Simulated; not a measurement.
# Polarisability and absorbance of two-dimensional Te2Mo, part 2 of 3

Aim: how much light one layer of Te2Mo absorbs, and at which energies.

DFT, PBE, plane-wave PAW, default files, scalar-relativistic, independent-particle optical response without local fields.

So far: The structure; Relaxation.

### Step 3. Ground state and bands

First the ground state: is it a metal or has it a gap?

This step: DFT, PBE, plane-wave PAW, default files, scalar-relativistic, ground state.

The cell differs from the one that the last finished run ended in (c 31.010 → 18.620 Å).

input.yaml

```yaml
crystal:
  lattice:
    - [3.5550930992, 0.0, 0.0]
    - [5.3326396489, 3.0788009368, 0.0]
    - [0.0, 0.0, 18.62]
  atoms:
    - { symbol: Te, position: [0.0, 0.0, 0.5971056178] }
    - { symbol: Te, position: [0.0, 0.0, 0.4028943822] }
    - { symbol: Mo, position: [0.0, 0.6666666667, 0.5] }
kpoints:
  mp_grid: { grid: [15, 15, 1] }
  band_path:
    path:
      - [0.0, 0.0, 0.0]
      - [0.0, -0.5, 0.0]
      - [0.33333333, 0.0, 0.0]
      - [0.0, 0.0, 0.0]
    npoints: 20
scf:
  occupations: { method: fermi_dirac, width: 0.05 }
  n_extra_bands: 7
hamiltonian:
  xc: pbe
  pseudopotentials: { kind: paw }
output:
  forces: true
  stress: true
  populations: true
  write_bands: true
  write_density: true
  write_potential: true
  elf: true
  volumetric_format: npy
```

Run with:

```
> dft run input.yaml --threads 4 --pin off --max-ram 8192MiB --backend cpu --events-out ev --progress --plain --runs-dir out
```

Numbers of over 12 decimals in the logs are rounded to 6 here.

The log of the run:

```text
[...]
Crystal: 3 atoms, lattice volume = 203.804 Å³
Basis set: ecut = 420 eV, 3957 PW (Γ), exchange–correlation on 48×90×250 points (8 copies of the dense FFT grid, shifted against one another)
Bands: 30, of which v1, the nominal top of the filled ones, is band 23 counted from 1 (22 counted from 0)
Symmetry: 12 space group operations
[...]
k-points: 27 of 225 (time reversal used)
[...]
SCF iter   1: F=—  HF=-18916.721890 eV  |F-HF|=—  |Δ(HF+E_count)|=         —  Δρ=2.91e-3  dr2=6.14e-3  ethr=1.77e-3  ⟨swp⟩=10.4  Hψ=4259  notcnv=0
[...]
SCF iter   8: F=-18916.729451 eV  HF=-18916.729451 eV  |F-HF|=4.21e-9  |Δ(HF+E_count)|=   1.98e-8  Δρ=1.21e-6  dr2=8.97e-9  ethr=2.17e-10  ⟨swp⟩=17.3  Hψ=5812  notcnv=0
SCF 1 converged in 8 iterations: F = -18916.729451 eV  dr2 = 8.97e-9
[...]
NSCF: frozen V_eff on 61 k-points
WARN: The output density's exchange-correlation potential varies sharply where the density is thin. Do not read a vacuum level from v_tot or v_xc, or from such a field of the output density. On a cell that repeats whose density bears no net charge and no dipole along the vacuum's axis use v_es (v_loc + v_h of the components); under efield.dipole_correction with no amplitude use v_es + v_field, which holds any externa [...]
SCF converged after 8 iterations
Free energy (F): -18916.729451 eV
[...]
Internal energy: -18916.729450 eV  (E = F + TS)
E sigma→0 (E₀):  -18916.729450 eV
Entropy (-TS):   -0.000001 eV (-0.000 meV/atom)
Fermi energy:    1.994764 eV
[...]
--- Forces (eV/Å), atoms counted from 1 ---
  atom   1  Te     0.00000000     0.00000000    -0.00272970
  atom   2  Te     0.00000000     0.00000000     0.00272970
  atom   3  Mo    -0.00000000    -0.00000000     0.00000000
  max |Σ_I F_I| component: 6.94e-18 eV/Å
--- Stress (GPa, compression-positive) ---
       -0.005041      -0.000000       0.000000
       -0.000000      -0.005041       0.000000
        0.000000       0.000000      -0.007846
  P = ⅓ Tr σ = -0.0060 GPa (-0.060 kbar)
--- Band table (eV; the first three rows and the last of 27) ---
  k-point 0: bands = [... 19 lower, -0.1855, 0.5805, 0.5805, 1.0006, 4.4901, 4.4901, 4.7601, 4.7601, ... 3 higher]
  k-point 1: bands = [... 19 lower, -0.1361, 0.4987, 0.6463, 0.9958, 4.2240, 4.3832, 4.5439, 4.6276, ... 3 higher]
  k-point 2: bands = [... 19 lower, 0.0071, 0.2840, 0.6864, 0.9581, 3.7038, 3.7574, 4.2946, 4.6747, ... 3 higher]
  k-point 26: bands = [... 19 lower, -1.4597, -1.4552, -0.2717, 1.4515, 2.5295, 3.3305, 3.9480, 5.4529, ... 3 higher]
--- Löwdin populations: 3 sites ---
  site symbol       q [e]
     0     Te     15.8870
     1     Te     15.8870
     2     Mo     14.0321
  spilling = 0.004214 (of n_electrons = 46.000000)
```

Wall time 7.7 s (4 threads of Arm Neoverse V2, shared host); peak memory 0.63 GiB.

In the SCF lines HF is the Harris–Foulkes energy and dr2 the Hartree energy of the density residual, in eV; the loop may stop once dr2 is under the threshold and the program's other checks hold. Hψ counts applications of the Hamiltonian.

Read-outs, printed or worked out from the files:

| Item | Value |
| --- | --- |
| free energy | -18916.7295 eV |
| Fermi energy | 1.995 eV |
| gap by band count | 1.078 eV |
| electrons | 46 |
| symmetry operations | 12 |
| gap on the path | 1.078 eV |
| least direct gap on the path | 1.078 eV |

There is a gap, 1.08 eV on the path, so no carriers' term is needed.

Electronic bands along the path, in eV, zero at the Fermi level; v1 is the highest filled band, c1 the lowest empty one:

| point | v4 | v3 | v2 | v1 | c1 | c2 | c3 | c4 |
| --- | --- | --- | --- | --- | --- | --- | --- | --- |
| Γ | -2.18 | -1.41 | -1.41 | -0.99 | 2.50 | 2.50 | 2.77 | 2.77 |
| halfway | -2.21 | -1.69 | -1.57 | -1.31 | 0.96 | 1.59 | 1.66 | 2.92 |
| M | -2.81 | -2.17 | -1.27 | -0.86 | 0.85 | 1.18 | 2.72 | 3.09 |
| halfway | -3.19 | -2.63 | -2.15 | -0.73 | 0.82 | 1.44 | 1.88 | 3.08 |
| K | -3.45 | -3.45 | -2.27 | -0.54 | 0.54 | 1.34 | 1.95 | 3.46 |
| halfway | -2.99 | -2.01 | -1.37 | -1.12 | 0.77 | 1.27 | 1.41 | 2.86 |
| Γ | -2.18 | -1.41 | -1.41 | -0.99 | 2.50 | 2.50 | 2.77 | 2.77 |

Valence density in the cb plane at fractional x = 0.000, with atoms of Te and Mo within 0.2 Å of it. It is the smooth field of the valence electrons, not physical close to the nuclei.

Values in units of 1e0 e/Å³, 8 rows by 16 columns, each cell a mean:
```
0.0 0.0 0.0 0.0 0.0 0.4 5.2 0.6 0.4 5.0 0.8 0.0 0.0 0.0 0.0 0.0
0.0 0.0 0.0 0.0 0.0 0.1 0.4 1.0 1.3 0.4 0.1 0.0 0.0 0.0 0.0 0.0
0.0 0.0 0.0 0.0 0.0 0.0 0.1 3.0 4.0 0.2 0.0 0.0 0.0 0.0 0.0 0.0
0.0 0.0 0.0 0.0 0.0 0.0 0.1 1.1 1.5 0.2 0.0 0.0 0.0 0.0 0.0 0.0
0.0 0.0 0.0 0.0 0.0 0.0 0.1 0.1 0.1 0.1 0.0 0.0 0.0 0.0 0.0 0.0
0.0 0.0 0.0 0.0 0.0 0.0 0.1 0.1 0.1 0.1 0.0 0.0 0.0 0.0 0.0 0.0
0.0 0.0 0.0 0.0 0.0 0.1 0.6 0.2 0.2 0.6 0.2 0.0 0.0 0.0 0.0 0.0
0.0 0.0 0.0 0.0 0.0 0.5 8.0 0.7 0.4 7.7 1.2 0.0 0.0 0.0 0.0 0.0
```
Atoms in or near the plane, at fractional coordinates: Te at (0.60, 0.00), Te at (0.40, 0.00), Mo at (0.50, 0.67).

ELF in the cb plane at fractional x = 0.000, with atoms of Te and Mo within 0.2 Å of it. It is the smooth field of the valence electrons, not physical close to the nuclei.

Ten even steps from '0' (0.00) to '9' (0.86), each cell a mean:
```
00000000000268984003532542026997410000000000
00000000000136886446622465457975200000000000
00000000000002466666445456666531000000000000
00000000000000012343577733421000000000000000
00000000000000000122674842210000000000000000
00000000000000001222488622210000000000000000
00000000000000001222144212210000000000000000
00000000000000001122112112110000000000000000
00000000000000000011123211100000000000000000
00000000000000000011233211100000000000000000
00000000000000234444334334443210000000000000
00000000000024787556543565568753100000000000
00000000000248986324543553247996310000000000
00000000000369983003532441016997410000000000
```
Atoms in or near the plane, at fractional coordinates: Te at (0.60, 0.00), Te at (0.40, 0.00), Mo at (0.50, 0.67).

### Step 4. Spectrum

The spectrum is a sum over vertical transitions between filled and empty bands at the fixed density, so many empty bands are needed.

This step: DFT, PBE, plane-wave PAW, default files, scalar-relativistic, independent-particle optical response without local fields.

input.yaml, the sections that differ from step 3:

```yaml
kpoints:
  mp_grid: { grid: [15, 15, 1] }
scf:
  occupations: { method: fixed }
output:
  optics:
    e_range: [0, 20]
    de: 0.05
    sigma: 0.15
    nscf_kmesh: { grid: [27, 27, 1] }
    bands: { spectra_wanted_up_to: 20 }
# crystal, hamiltonian: as in step 3
```

The log of the run:

```text
[...]
Crystal: 3 atoms, lattice volume = 203.804 Å³
Basis set: ecut = 420 eV, 3957 PW (Γ)
Bands: 28, of which v1, the nominal top of the filled ones, is band 23 counted from 1 (22 counted from 0)
Symmetry: 12 space group operations
[...]
k-points: 27 of 225 (time reversal used)
[...]
SCF iter   1: F=—  HF=-18916.722046 eV  |F-HF|=—  |Δ(HF+E_count)|=         —  Δρ=2.91e-3  dr2=6.06e-3  ethr=1.77e-3  ⟨swp⟩=6.0  Hψ=2908  notcnv=0  defer=79
[...]
SCF iter  10: F=-18916.729527 eV  HF=-18916.729527 eV  |F-HF|=1.46e-11  |Δ(HF+E_count)|=  5.09e-11  Δρ=4.60e-8  dr2=6.12e-12  ethr=1.00e-12  ⟨swp⟩=12.9  Hψ=3356  notcnv=0
SCF 1 converged in 10 iterations: F = -18916.729527 eV  dr2 = 6.12e-12
[...]
output.optics: what the bands over the 96 summed would add to eps1, eps2 and the energy-loss function is held between a lower and an upper bound (7 Lanczos steps). eps1, eps2 and their loss function (loss_summed_bands) are given on every row as the summed bands alone make them. Along an axis, on a row where the two bounds hold the loss function to about 1 % of the greater of itself and 0.5 % of |1/eps|, its cell (loss_completed) is given, with the completed eps1 and eps2 that it is formed of (a cell that is left empty reads nan in the table and null in the record). The two bounds hold it so along every axis on all 401 rows up to 20.000 eV. [rest of the remark cut]
SCF converged after 10 iterations
Free energy (F): -18916.729527 eV
[...]
Internal energy: -18916.729527 eV  (E = F + TS)
E sigma→0 (E₀):  -18916.729527 eV
Fermi energy:    1.451622 eV
[...]
--- Band table (eV; the first three rows and the last of 27) ---
  k-point 0: bands = [... 19 lower, -0.1854, 0.5806, 0.5806, 1.0008, 4.4903, 4.4903, 4.7603, 4.7603, ... 1 higher]
  k-point 1: bands = [... 19 lower, -0.1359, 0.4989, 0.6465, 0.9960, 4.2241, 4.3834, 4.5440, 4.6278, ... 1 higher]
  k-point 2: bands = [... 19 lower, 0.0072, 0.2842, 0.6865, 0.9582, 3.7039, 3.7576, 4.2948, 4.6749, ... 1 higher]
  k-point 26: bands = [... 19 lower, -1.4595, -1.4550, -0.2716, 1.4516, 2.5296, 3.3307, 3.9481, 5.4530, ... 1 higher]
```

Run time: 83 s. Hardware: 4 threads; peak memory 1.7 GiB; 5.4 min of CPU time.

Numbers from this step:

- static polarisability along x: 10.99 Å
- onset (0.5 % absorbance, or the direct gap if higher): 1.078 eV
- strongest absorbance peak: 4.885 eV
- peak absorbance: 22.97 %
- least direct gap on the mesh: 1.078 eV
- bands summed: 96
- spectra valid up to: 26.17 eV
- program's estimate of the k-sum error in Im epsilon: 0.48 %
- electrons in the f-sum: 32.40

The absorbance of the free sheet, E ∥ x or y has structure finer than the step of the table below, so its rows give means over 0.5 eV, whole bins alone (the curve runs from 0 to 20 eV). Peaks (eV: height): 1.75: 16.1, 2.90: 22.0, 4.90: 22.9, 8.45: 20.9.

Absorbance of the free sheet, E ∥ x or y against photon energy; means over each step:

| photon energy (eV) | absorbance of the free sheet, E ∥ x or y (%) |
| --- | --- |
| 0.5 | 2.2e-4 |
| 1.0 | 1.47 |
| 1.5 | 8.02 |
| 2.0 | 11.6 |
| 2.5 | 13.4 |
| 3.0 | 21.0 |
| 3.5 | 19.6 |
| 4.0 | 15.3 |
| 4.5 | 18.2 |
| 5.0 | 18.6 |
| 5.5 | 7.30 |
| 6.0 | 6.53 |
| 6.5 | 6.35 |
| 7.0 | 6.19 |
| 7.5 | 9.00 |
| 8.0 | 13.6 |
| 8.5 | 19.3 |
| 9.0 | 15.2 |
| 9.5 | 12.4 |
| 10.0 | 9.79 |
| 10.5 | 8.40 |
| 11.0 | 8.74 |
| 11.5 | 6.59 |
| 12.0 | 7.65 |
| 12.5 | 7.20 |
| 13.0 | 6.12 |
| 13.5 | 5.75 |
| 14.0 | 4.80 |
| 14.5 | 4.57 |
| 15.0 | 3.98 |
| 15.5 | 2.98 |
| 16.0 | 2.67 |
| 16.5 | 2.92 |
| 17.0 | 2.63 |
| 17.5 | 2.35 |
| 18.0 | 2.09 |
| 18.5 | 1.89 |
| 19.0 | 1.91 |
| 19.5 | 1.53 |

The Im polarisability per area, E ∥ x or y has structure finer than the step of the table below, so its rows give means over 0.5 eV, whole bins alone (the curve runs from 0 to 20 eV). Peaks (eV: height): 1.75: 17.5, 2.85: 15.7, 4.90: 9.79, 8.45: 5.00.

Table of Im polarisability per area, E ∥ x or y by photon energy; means over each step:

```
photon energy (eV)  Im polarisability per area, E ∥ x or y (Å)
               0.5                                      4.6e-4
               1.0                                        2.11
               1.5                                        9.08
               2.0                                        10.6
               2.5                                        9.87
               3.0                                        14.2
               3.5                                        11.1
               4.0                                        7.17
               4.5                                        7.85
               5.0                                        7.51
               5.5                                        2.28
               6.0                                        1.84
               6.5                                        1.64
               7.0                                        1.49
               7.5                                        2.08
               8.0                                        3.12
               8.5                                        4.51
               9.0                                        3.19
               9.5                                        2.37
              10.0                                        1.72
              10.5                                        1.38
              11.0                                        1.38
              11.5                                       0.969
              12.0                                        1.09
              12.5                                       0.980
              13.0                                       0.791
              13.5                                       0.713
              14.0                                       0.568
              14.5                                       0.520
              15.0                                       0.435
              15.5                                       0.313
              16.0                                       0.270
              16.5                                       0.287
              17.0                                       0.250
              17.5                                       0.216
              18.0                                       0.187
              18.5                                       0.164
              19.0                                       0.161
              19.5                                       0.126
```

The Re polarisability per area, E ∥ x or y by photon energy:

photon energy (eV), Re polarisability per area, E ∥ x or y (Å) and a bar from the least value:
```
        0       11.0 #######################
        1       15.7 ##############################
        2        5.3 ################
        3        2.2 ###########
        4       -2.0 ######
        5       -6.1 
        6       -2.2 #####
        7       -0.9 #######
        8        0.2 #########
        9       -2.3 #####
       10       -2.0 ######
       11       -1.6 ######
       12       -1.2 #######
       13       -1.2 #######
       14       -1.1 #######
       15       -1.0 #######
       16       -0.8 #######
       17       -0.7 #######
       18       -0.6 ########
       19       -0.5 ########
       20       -0.5 ########
```

(Part 2 of 3 ends here.)

[Logs are printed without paths, hosts, clocks, repeated set-up lines and the standing remarks that a program may print on its own settings, such as how far it seeks lower states.]

[Hosts, paths, dates, database ids (printed as entryN), source tags and the programs' standing remarks are cut or masked in the printed files.]
